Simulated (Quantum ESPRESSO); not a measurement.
# Li2O (Fm-3m): interpolated phonons against the q mesh, part 2 of 4

How many wavevectors do the phonons of Li2O (Fm-3m) need?

Quantum ESPRESSO 7.5; DFT LDA, scalar-relativistic, plane waves, PseudoDojo norm-conserving pseudopotentials.

So far. Step 2 (A probe with smearing): A gap of 4.8 eV opens on this mesh, so the crystal is taken as an insulator; the start stands at -6.4 GPa. Step 4 (Ground state): The cell stands at -0.032 GPa, close enough for phonons. The relaxed cell has a = 4.491 Å (conventional setting).

## 5. Phonons on a q mesh

Linear response treats each wavevector in the unit cell, with no supercell; the 4×4×4 mesh fixes the range of the force constants to be had.

Contents of ph.in:

```
phonons
 &inputph
    prefix='x',
    outdir='./tmp',
    fildyn='x.dyn',
    tr2_ph=1.0d-18,
    epsil=.true.,
    ldisp=.true.,
    nq1=4,
    nq2=4,
    nq3=4,
 /
```

Launch:

```sh
$ OMP_NUM_THREADS=1 mpirun -n 4 ph.x -nk 4 -in ph.in > ph.out
```

Numbers of over 12 decimals in the logs are rounded to 6 here.

Output:

```text
[banners, grids, parts of the stress and lines that vanish by symmetry left out]
[banner, memory and clock lines left out]
Program PHONON v.7.5

[...]
Exchange-correlation= PW
                           (   1   4   0   0   0   0   0)
[...]
(   8 q-points):
[...]
kinetic-energy cut-off    =      84.0000  Ry
     charge density cut-off    =     336.0000  Ry
     convergence threshold     =      1.0E-18
[...]
Exchange-correlation= PW
                           (   1   4   0   0   0   0   0)
[...]
q = (   0.0000000   0.0000000   0.0000000 )
     49 Sym.Ops. (with q -> -q+G )
     G cutoff =  613.0302  (  16049 G-vectors)     FFT grid: ( 36, 36, 36)
     number of k points=    29
[...]
Mode symmetry, O_h (m-3m)  point group:
[...]
Dielectric constant
[...]
End of electric fields calculation
          Dielectric constant in cartesian axis
          (       2.896850575       0.000000000       0.000000000 )
          (       0.000000000       2.896850575      -0.000000000 )
          (      -0.000000000      -0.000000000       2.896850575 )
          Effective charges (d Force / dE) in cartesian axis without acoustic sum rule applied (asr)
           atom    1  Li    Mean Z*:        0.88901
      Ex  (        0.88901       -0.00000       -0.00000 )
      Ey  (       -0.00000        0.88901        0.00000 )
      Ez  (       -0.00000        0.00000        0.88901 )
           atom    2  Li    Mean Z*:        0.88901
      Ex  (        0.88901        0.00000        0.00000 )
      Ey  (        0.00000        0.88901        0.00000 )
      Ez  (        0.00000       -0.00000        0.88901 )
           atom    3  O     Mean Z*:       -1.77766
      Ex  (       -1.77766       -0.00000        0.00000 )
      Ey  (        0.00000       -1.77766       -0.00000 )
      Ez  (        0.00000       -0.00000       -1.77766 )
          Effective charges Sum: Mean:        0.00035
[...]
Effective charges (d Force / dE) in cartesian axis with asr applied:
           atom    1  Li    Mean Z*:        0.88889
[...]
atom    2  Li    Mean Z*:        0.88889
[...]
atom    3  O     Mean Z*:       -1.77778
[...]
Representation #   1 modes #   1   2   3
[...]
End of self-consistent calculation
     Convergence has been achieved
     Representation #   2 modes #   4   5   6
[...]
End of self-consistent calculation
     Convergence has been achieved
     Representation #   3 modes #   7   8   9
[...]
End of self-consistent calculation
     Convergence has been achieved
[...]
Dielectric constant in cartesian axis
          (       2.896850575       0.000000000       0.000000000 )
          (       0.000000000       2.896850575      -0.000000000 )
          (      -0.000000000      -0.000000000       2.896850575 )
          Effective charges (d Force / dE) in cartesian axis without acoustic sum rule applied (asr)
           atom    1  Li    Mean Z*:        0.88901
      Ex  (        0.88901       -0.00000       -0.00000 )
      Ey  (       -0.00000        0.88901        0.00000 )
      Ez  (       -0.00000        0.00000        0.88901 )
           atom    2  Li    Mean Z*:        0.88901
      Ex  (        0.88901        0.00000        0.00000 )
      Ey  (        0.00000        0.88901        0.00000 )
      Ez  (        0.00000       -0.00000        0.88901 )
           atom    3  O     Mean Z*:       -1.77766
      Ex  (       -1.77766       -0.00000        0.00000 )
      Ey  (        0.00000       -1.77766       -0.00000 )
      Ez  (        0.00000       -0.00000       -1.77766 )
          Effective charges Sum: Mean:        0.00035
[...]
Effective charges (d Force / dE) in cartesian axis with asr applied:
           atom    1  Li    Mean Z*:        0.88889
[...]
atom    2  Li    Mean Z*:        0.88889
[...]
atom    3  O     Mean Z*:       -1.77778
[...]
Effective charges (d P / du) in cartesian axis
[...]
q = (    0.000000000   0.000000000   0.000000000 )
[...]
freq (    1) =       0.012366 [THz] =       0.412486 [cm-1]
     freq (    2) =       0.012366 [THz] =       0.412486 [cm-1]
     freq (    3) =       0.012366 [THz] =       0.412486 [cm-1]
     freq (    4) =      14.421218 [THz] =     481.040052 [cm-1]
     freq (    5) =      14.421218 [THz] =     481.040052 [cm-1]
     freq (    6) =      14.421218 [THz] =     481.040052 [cm-1]
     freq (    7) =      16.872694 [THz] =     562.812497 [cm-1]
     freq (    8) =      16.872694 [THz] =     562.812497 [cm-1]
     freq (    9) =      16.872694 [THz] =     562.812497 [cm-1]
[...]
Mode symmetry, O_h (m-3m)  point group:
     freq (   1-   3) =          0.4  [cm-1]   --> T_1u G_15  G_4- I
     freq (   4-   6) =        481.0  [cm-1]   --> T_1u G_15  G_4- I
     freq (   7-   9) =        562.8  [cm-1]   --> T_2g G_25' G_5+ R
[...]
Mode symmetry, C_3v (3m)   point group:
[...]
Representation #   1 mode #   1
[...]
End of self-consistent calculation
     Convergence has been achieved
     Representation #   2 mode #   2
[...]
Convergence has been achieved
     Representation #   3 mode #   3
[...]
Convergence has been achieved
     Representation #   4 modes #   4   5
[...]
Convergence has been achieved
     Representation #   5 modes #   6   7
[...]
Convergence has been achieved
     Representation #   6 modes #   8   9
[...]
Convergence has been achieved
[...]
q = (   -0.250000000   0.250000000  -0.250000000 )
[...]
freq (    1) =       5.789701 [THz] =     193.123638 [cm-1]
     freq (    2) =       5.789701 [THz] =     193.123638 [cm-1]
     freq (    3) =       8.418525 [THz] =     280.811772 [cm-1]
     freq (    4) =      14.427444 [THz] =     481.247727 [cm-1]
     freq (    5) =      14.427444 [THz] =     481.247727 [cm-1]
[...]
Mode symmetry, C_3v (3m)   point group:
     freq (   1-   2) =        193.1  [cm-1]   --> E    L_3
     freq (   3-   3) =        280.8  [cm-1]   --> A_1  L_1
     freq (   4-   5) =        481.2  [cm-1]   --> E    L_3
     freq (   6-   7) =        541.3  [cm-1]   --> E    L_3
     freq (   8-   8) =        560.8  [cm-1]   --> A_1  L_1
     freq (   9-   9) =        698.0  [cm-1]   --> A_1  L_1
[...]
Mode symmetry, D_3d (-3m)  point group:
[...]
Representation #   1 mode #   1
[...]
Convergence has been achieved
     Representation #   2 modes #   2   3
[...]
Convergence has been achieved
[...]
Convergence has been achieved
[...]
Convergence has been achieved
[...]
Convergence has been achieved
[...]
q = (    0.500000000  -0.500000000   0.500000000 )
[...]
Mode symmetry, D_3d (-3m)  point group:
     freq (   1-   2) =        289.2  [cm-1]   --> E_u  L_3'
     freq (   3-   3) =        438.2  [cm-1]   --> A_2u L_2'
     freq (   4-   5) =        482.8  [cm-1]   --> E_g  L_3
     freq (   6-   7) =        508.6  [cm-1]   --> E_u  L_3'
     freq (   8-   8) =        589.3  [cm-1]   --> A_2u L_2'
     freq (   9-   9) =        595.1  [cm-1]   --> A_1g L_1
[...]
Mode symmetry, C_4v (4mm)  point group:
[...]
q = (    0.000000000   0.500000000   0.000000000 )
[...]
Mode symmetry, C_4v (4mm)  point group:
     freq (   1-   2) =        193.2  [cm-1]   --> E    G_5 D_5
     freq (   3-   3) =        344.8  [cm-1]   --> A_1  G_1 D_1
     freq (   4-   4) =        440.5  [cm-1]   --> B_2  G_4 D_2'
     freq (   5-   6) =        448.4  [cm-1]   --> E    G_5 D_5
     freq (   7-   8) =        592.2  [cm-1]   --> E    G_5 D_5
     freq (   9-   9) =        746.9  [cm-1]   --> A_1  G_1 D_1
[...]
Mode symmetry, C_s (m)     point group:
[...]
q = (    0.750000000  -0.250000000   0.750000000 )
[...]
Mode symmetry, C_s (m)     point group:
     freq (   1-   1) =        302.2  [cm-1]   --> A''
     freq (   2-   2) =        332.1  [cm-1]   --> A'
     freq (   3-   3) =        347.4  [cm-1]   --> A'
     freq (   4-   4) =        412.9  [cm-1]   --> A''
     freq (   5-   5) =        417.8  [cm-1]   --> A'
     freq (   6-   6) =        476.1  [cm-1]   --> A'
     freq (   7-   7) =        583.7  [cm-1]   --> A''
     freq (   8-   8) =        605.5  [cm-1]   --> A'
     freq (   9-   9) =        702.2  [cm-1]   --> A'
[...]
Mode symmetry, C_2v (mm2)  point group:
[...]
q = (    0.500000000   0.000000000   0.500000000 )
[...]
Mode symmetry, C_2v (mm2)  point group:
     freq (   1-   1) =        252.3  [cm-1]   --> B_2  D_4  S_4
     freq (   2-   2) =        301.8  [cm-1]   --> B_1  D_3  S_3
     freq (   3-   3) =        401.0  [cm-1]   --> A_1  D_1  S_1
     freq (   4-   4) =        443.0  [cm-1]   --> B_2  D_4  S_4
     freq (   5-   5) =        450.1  [cm-1]   --> A_2  D_2  S_2
     freq (   6-   6) =        481.9  [cm-1]   --> B_2  D_4  S_4
     freq (   7-   7) =        531.4  [cm-1]   --> B_1  D_3  S_3
     freq (   8-   8) =        621.3  [cm-1]   --> A_1  D_1  S_1
     freq (   9-   9) =        671.2  [cm-1]   --> A_1  D_1  S_1
[...]
Mode symmetry, D_4h(4/mmm) point group:
[...]
Convergence has been achieved
[...]
q = (    0.000000000  -1.000000000   0.000000000 )
[...]
freq (    8) =      18.581008 [THz] =     619.795714 [cm-1]
     freq (    9) =      22.687665 [THz] =     756.779034 [cm-1]
[...]
Mode symmetry, D_4h(4/mmm) point group:
     freq (   1-   1) =        263.9  [cm-1]   --> B_1u X_2' M_2'
     freq (   2-   3) =        307.6  [cm-1]   --> E_g  X_5  M_5
     freq (   4-   5) =        386.3  [cm-1]   --> E_u  X_5' M_5'
     freq (   6-   6) =        488.7  [cm-1]   --> A_2u X_4' M_4'
     freq (   7-   8) =        619.8  [cm-1]   --> E_u  X_5' M_5'
     freq (   9-   9) =        756.8  [cm-1]   --> A_1g X_1  M_1
[...]
Mode symmetry, D_2d (-42m) point group:
[...]
Convergence has been achieved
[...]
Convergence has been achieved
[...]
Convergence has been achieved
     Representation #   4 mode #   4
[...]
Convergence has been achieved
     Representation #   5 mode #   5
[...]
Convergence has been achieved
     Representation #   6 modes #   6   7
[...]
End of self-consistent calculation
     Convergence has been achieved
     Representation #   7 modes #   8   9
[...]
End of self-consistent calculation
     Convergence has been achieved
[...]
q = (   -0.500000000  -1.000000000   0.000000000 )
[...]
freq (    1) =       8.449726 [THz] =     281.852514 [cm-1]
     freq (    2) =       8.728510 [THz] =     291.151765 [cm-1]
     freq (    3) =      11.860119 [THz] =     395.611000 [cm-1]
     freq (    4) =      13.282382 [THz] =     443.052565 [cm-1]
[...]
freq (    8) =      20.137627 [THz] =     671.718918 [cm-1]
     freq (    9) =      20.654550 [THz] =     688.961612 [cm-1]
[...]
Mode symmetry, D_2d (-42m) point group:
     freq (   1-   1) =        281.9  [cm-1]   --> B_1  X_2  W_1'
     freq (   2-   2) =        291.2  [cm-1]   --> A_2  X_4  W_2'
     freq (   3-   3) =        395.6  [cm-1]   --> B_2  X_3  W_2
     freq (   4-   5) =        443.1  [cm-1]   --> E    X_5  W_3
     freq (   6-   7) =        490.7  [cm-1]   --> E    X_5  W_3
     freq (   8-   8) =        671.7  [cm-1]   --> B_2  X_3  W_2
     freq (   9-   9) =        689.0  [cm-1]   --> A_1  X_1  W_1
```

The job ended after 22 min (4 MPI ranks of Arm Neoverse V1, shared host; 90 min of CPU time).

This step gave:

```
miss of the charge sum rule                                        : 3.60e-4 e
largest acoustic frequency at the zone centre before the sum rule  : 0.41 cm⁻¹
highest optical zone-centre mode (no LO-TO term)                   : 562.8 cm⁻¹
lowest optical zone-centre mode                                    : 481.0 cm⁻¹
mean high-frequency dielectric constant                            : 2.897
largest Born charge in size (third of the trace)                   : 1.778 e
lowest mode on the q mesh (acoustic ones at the zone centre apart) : 193.1 cm⁻¹
```

Frequencies (cm⁻¹) at each irreducible wavevector; negative means imaginary. Frequencies by wavevector:

| q (fractions) | star | mode 1 | mode 2 | mode 3 | mode 4 | mode 5 | mode 6 | mode 7 | mode 8 | mode 9 |
| --- | --- | --- | --- | --- | --- | --- | --- | --- | --- | --- |
| 0 0 0 | 1 | 0.41 | 0.41 | 0.41 | 481 | 481 | 481 | 562.8 | 562.8 | 562.8 |
| 0 0 0.25 | 8 | 193.1 | 193.1 | 280.8 | 481.2 | 481.2 | 541.4 | 541.4 | 560.8 | 698 |
| 0 0 -0.5 | 4 | 289.2 | 289.2 | 438.2 | 482.8 | 482.8 | 508.6 | 508.6 | 589.3 | 595.1 |
| 0 0.25 0.25 | 6 | 193.2 | 193.2 | 344.8 | 440.5 | 448.4 | 448.4 | 592.2 | 592.2 | 746.9 |
| 0 0.25 -0.5 | 24 | 302.2 | 332.1 | 347.4 | 412.9 | 417.8 | 476.1 | 583.7 | 605.5 | 702.2 |
| 0 0.25 -0.25 | 12 | 252.3 | 301.8 | 401 | 442.9 | 450.1 | 481.9 | 531.4 | 621.3 | 671.2 |
| 0 -0.5 -0.5 | 3 | 263.9 | 307.6 | 307.6 | 386.3 | 386.3 | 488.7 | 619.8 | 619.8 | 756.8 |
| 0.25 -0.5 -0.25 | 6 | 281.9 | 291.1 | 395.6 | 443.1 | 443.1 | 490.7 | 490.7 | 671.7 | 689 |

Born charge (rows field, columns displacement), before the sum rule (e), principal values of the symmetric part by kind of site:

| atom | atoms with these values | low | middle | high | mean |
| --- | --- | --- | --- | --- | --- |
| Li1 | 2 | 0.89 | 0.89 | 0.89 | 0.89 |
| O3 | 1 | -1.78 | -1.78 | -1.78 | -1.78 |

In full for O3:

```
-1.78  0.00  0.00
 0.00 -1.78  0.00
 0.00  0.00 -1.78
```

High-frequency dielectric tensor:

```
2.90 0.00 0.00
0.00 2.90 0.00
0.00 0.00 2.90
```

The acoustic modes at Γ come out as far as 0.4 cm⁻¹ from zero, where they should vanish, a small numerical error; the Born charges miss their sum rule by 3.6e-4 e, which is good.

## 6. Force constants in real space

The dynamical matrices of the mesh are Fourier-transformed to force constants in real space, after the long-range dipole part is taken out.

Contents of q2r.in:

```
 &input
    fildyn='x.dyn',
    zasr='simple',
    flfrc='x.fc',
 /
```

Launch:

```sh
$ q2r.x < q2r.in > q2r.out
```

Output:

```text
[banners, grids, parts of the stress and lines that vanish by symmetry left out]
[banner, memory and clock lines left out]
Program Q2R v.7.5

  reading grid info from file x.dyn0

  reading force constants from file x.dyn1
 macroscopic fields = T
   2.89685   0.00000  -0.00000
   0.00000   2.89685  -0.00000
[...]
na=            1
[...]
na=            2
[...]
na=            3
[...]
0.00000  -1.77766  -0.00000
   0.00000  -0.00000  -1.77766
  alpha Ewald:    1.824495
  nqs=            1
 q=   0.00000000  0.00000000  0.00000000
  reading force constants from file x.dyn2
  alpha Ewald:    1.824495
  nqs=            8
 q=  -0.25000000  0.25000000 -0.25000000
[...]
reading force constants from file x.dyn7
  alpha Ewald:    1.824495
  nqs=            3
[...]
reading force constants from file x.dyn8
  alpha Ewald:    1.824495
  nqs=            6
[...]
q=  -1.00000000 -0.50000000  0.00000000
 q=   0.00000000 -0.50000000 -1.00000000

      q-space grid ok, #points =   64

      fft-check success (sum of imaginary terms < 10^-12)
```

It took 0.49 s on 1 thread.

## 7. Interpolated phonon bands

From the force constants any wavevector is cheap; points of the mesh come back as solved, but for the sum rule and, in polar crystals, the LO-TO term at Γ; the rest is interpolation.

Contents of matdyn.in:

```
 &input
    asr='simple',
    flfrc='x.fc',
    flfrq='x.freq',
    flvec='x.modes',
    q_in_band_form=.true.,
    q_in_cryst_coord=.true.,
 /
8
  0.0000000   0.0000000   0.0000000  12  ! GAMMA
 -0.0000000   0.5000000   0.5000000  12  ! X
 -0.0000000   0.6250000   0.3750000   1  ! U
 -0.3750000   0.3750000   0.0000000  12  ! K
  0.0000000   0.0000000   0.0000000  12  ! GAMMA
 -0.0000000   0.5000000   0.0000000  12  ! L
 -0.2500000   0.5000000   0.2500000  12  ! W
 -0.0000000   0.5000000   0.5000000   1  ! X
```

Launch:

```sh
$ matdyn.x -in matdyn.in > matdyn.out
```

Output:

```text
[banner, memory and clock lines left out]
Program MATDYN v.7.5

 mass for atomic type   1 not given; uses mass from file x.fc
 mass for atomic type   2 not given; uses mass from file x.fc
```

Run time: 0.51 s. Hardware: 1 thread.

Numbers from this step:

```yaml
lowest_frequency_on_the_path: 0 cm⁻¹
```

Matdyn.x, sum rule simple. Phonon branches along the path, in cm⁻¹:

| point | branch 1 | branch 2 | branch 3 | branch 4 | branch 5 | branch 6 | branch 7 | branch 8 | branch 9 |
| --- | --- | --- | --- | --- | --- | --- | --- | --- | --- |
| Γ | 0 | 0 | 0 | 481 | 481 | 563 | 563 | 563 | 742 |
| halfway | 193 | 193 | 345 | 440 | 448 | 448 | 592 | 592 | 747 |
| X | 264 | 308 | 308 | 386 | 386 | 489 | 620 | 620 | 757 |
| halfway | 267 | 321 | 326 | 381 | 402 | 483 | 612 | 618 | 744 |
| U | 274 | 355 | 366 | 373 | 431 | 467 | 592 | 616 | 714 |
| jump to K | 274 | 355 | 366 | 373 | 431 | 467 | 592 | 616 | 714 |
| halfway | 206 | 246 | 331 | 448 | 495 | 508 | 522 | 600 | 694 |
| Γ | 0 | 0 | 0 | 481 | 481 | 563 | 563 | 563 | 742 |
| halfway | 193 | 193 | 281 | 481 | 481 | 541 | 541 | 561 | 698 |
| L | 289 | 289 | 438 | 483 | 483 | 509 | 509 | 589 | 595 |
| halfway | 316 | 327 | 369 | 411 | 464 | 499 | 521 | 633 | 661 |
| W | 282 | 291 | 396 | 443 | 443 | 491 | 491 | 672 | 689 |
| halfway | 270 | 302 | 371 | 391 | 404 | 476 | 585 | 635 | 733 |
| X | 264 | 308 | 308 | 386 | 386 | 489 | 620 | 620 | 757 |

The phonon branches as a text plot (rows in cm⁻¹):

```
    741 |****************          *******                   ****
    710 |                ***    ***       ***               *
    678 |                   ****             **        *****
    646 |                                      *     ****   **
    615 |       *****************               * ****        ***
    583 |   ****         ***     ***            ****         **
    552 |***                **   ***************            *
    520 |   **                *****          ***********   *
    489 |***  *     *****     ********************** ******   ***
    457 |   ****  **     ***********               ***********
    426 |      ****     ******                  ********** **
    394 |       *  *****  *** *                *     *   ********
    363 |        *      ****   *              *       ***     *
    331 |      *  *    **   **  *            *       **        *
    300 |     *    ****       *  *               ***** **********
    268 |         * ********** *            *  **         *******
    236 |    *   *            *** *        *  *
    205 |      **               **        * **
    173 |   * *                  ***       *
    142 |  * *                    **     **
    110 |   *                      **   **
     79 | **                        *   *
     47 | *                          **
     16 |*                             *
         Γ           X  U|K            Γ         L        W     X
```

All branches are real along the path.

## 8. Sums over the zone

Sums over the zone need many more wavevectors than were solved, so the interpolation is sampled on a dense mesh.

Contents of matdyn.in:

```
 &input
    asr='simple',
    flfrc='x.fc',
    dos=.true.,
    fldos='x.dos',
    nk1=17,
    nk2=17,
    nk3=17,
    deltaE=1.0,
 /
```

Launch:

```sh
$ matdyn.x -in matdyn.in > matdyn.out
```

Output:

```text
[banner, memory and clock lines left out]
Program MATDYN v.7.5

 mass for atomic type   1 not given; uses mass from file x.fc
 mass for atomic type   2 not given; uses mass from file x.fc
```

Wall time 20 s (1 thread).

Read from the output:

```
share of modes beyond 3i cm⁻¹ on the dense interpolated mesh : 0
zero-point energy per atom                                   : 85.18 meV
heat capacity at 300 K                                       : 16.85 J/(mol atoms K)
vibrational entropy at 300 K                                 : 11.42 J/(mol atoms K)
```

The phonon density of states has structure finer than the step of the table below, so its rows give means over 25 cm⁻¹, whole bins alone (the curve runs from 0 to 755 cm⁻¹). Peaks (cm⁻¹: height): total 285.0: 0.0284, 325.0: 0.0225, 370.0: 0.0186, 415.0: 0.0335, 470.0: 0.0385, 530.0: 0.0187, 620.0: 0.0220; Li 285.0: 0.0205, 300.0: 0.0168, 325.0: 0.0131, 485.0: 0.0167, 505.0: 0.0155, 530.0: 0.0170, 620.0: 0.0212; O 325.0: 0.00944, 415.0: 0.0209, 450.0: 0.0180, 470.0: 0.0222.

Tetrahedra. Table of phonon density of states by wavenumber; means over each step; values in 1/cm⁻¹/cell:

| wavenumber (cm⁻¹) | total | Li | O |
| --- | --- | --- | --- |
| 25 | 2.2e-5 | 1.0e-5 | 1.0e-5 |
| 50 | 1.4e-4 | 6.5e-5 | 7.7e-5 |
| 75 | 4.3e-4 | 2.0e-4 | 2.3e-4 |
| 100 | 8.2e-4 | 3.8e-4 | 4.4e-4 |
| 125 | 0.00134 | 6.2e-4 | 7.2e-4 |
| 150 | 0.00203 | 9.5e-4 | 0.00108 |
| 175 | 0.00297 | 0.00141 | 0.00157 |
| 200 | 0.00421 | 0.00202 | 0.00219 |
| 225 | 0.00595 | 0.00292 | 0.00303 |
| 250 | 0.00869 | 0.00446 | 0.00423 |
| 275 | 0.0201 | 0.0136 | 0.00647 |
| 300 | 0.0236 | 0.0149 | 0.00871 |
| 325 | 0.0174 | 0.0102 | 0.00727 |
| 350 | 0.00929 | 0.00516 | 0.00413 |
| 375 | 0.0166 | 0.00802 | 0.00857 |
| 400 | 0.0171 | 0.00704 | 0.0100 |
| 425 | 0.0285 | 0.0115 | 0.0170 |
| 450 | 0.0300 | 0.0145 | 0.0155 |
| 475 | 0.0309 | 0.0158 | 0.0152 |
| 500 | 0.0172 | 0.0133 | 0.00388 |
| 525 | 0.0145 | 0.0132 | 0.00129 |
| 550 | 0.0139 | 0.0134 | 4.7e-4 |
| 575 | 0.0163 | 0.0160 | 2.9e-4 |
| 600 | 0.0171 | 0.0165 | 5.7e-4 |
| 625 | 0.0171 | 0.0164 | 6.7e-4 |
| 650 | 0.00870 | 0.00806 | 6.4e-4 |
| 675 | 0.0108 | 0.00936 | 0.00147 |
| 700 | 0.0113 | 0.00942 | 0.00183 |
| 725 | 0.00957 | 0.00755 | 0.00202 |

Harmonic thermodynamic functions per atom, summed over the density of states scaled to three modes an atom; melting is ignored. Thermodynamic functions:

```csv
T (K),F_vib (meV/atom),S (J/mol-atom/K),C_V (J/mol-atom/K)
0,85.18,0,0
50,85.17,0.087,0.316
100,84.95,0.963,2.99
200,81.75,5.661,11.38
300,72.89,11.42,16.85
400,58.25,16.71,19.79
500,38.48,21.32,21.43
600,14.26,25.32,22.42
700,-13.84,28.83,23.05
800,-45.36,31.94,23.47
900,-79.93,34.72,23.77
1000,-117.2,37.23,23.98
```

At 300 K the heat capacity has reached 68 % of the Dulong-Petit value.

(Part 2 of 4 ends here.)

[Host names and launcher messages were left out of these logs when they were recorded.]

[Logs are printed without paths, hosts, clocks, repeated set-up lines and the standing remarks that a program may print on its own settings, such as how far it seeks lower states.]

[Hosts, paths, dates, database ids (printed as entryN), source tags and the programs' standing remarks are cut or masked in the printed files.]
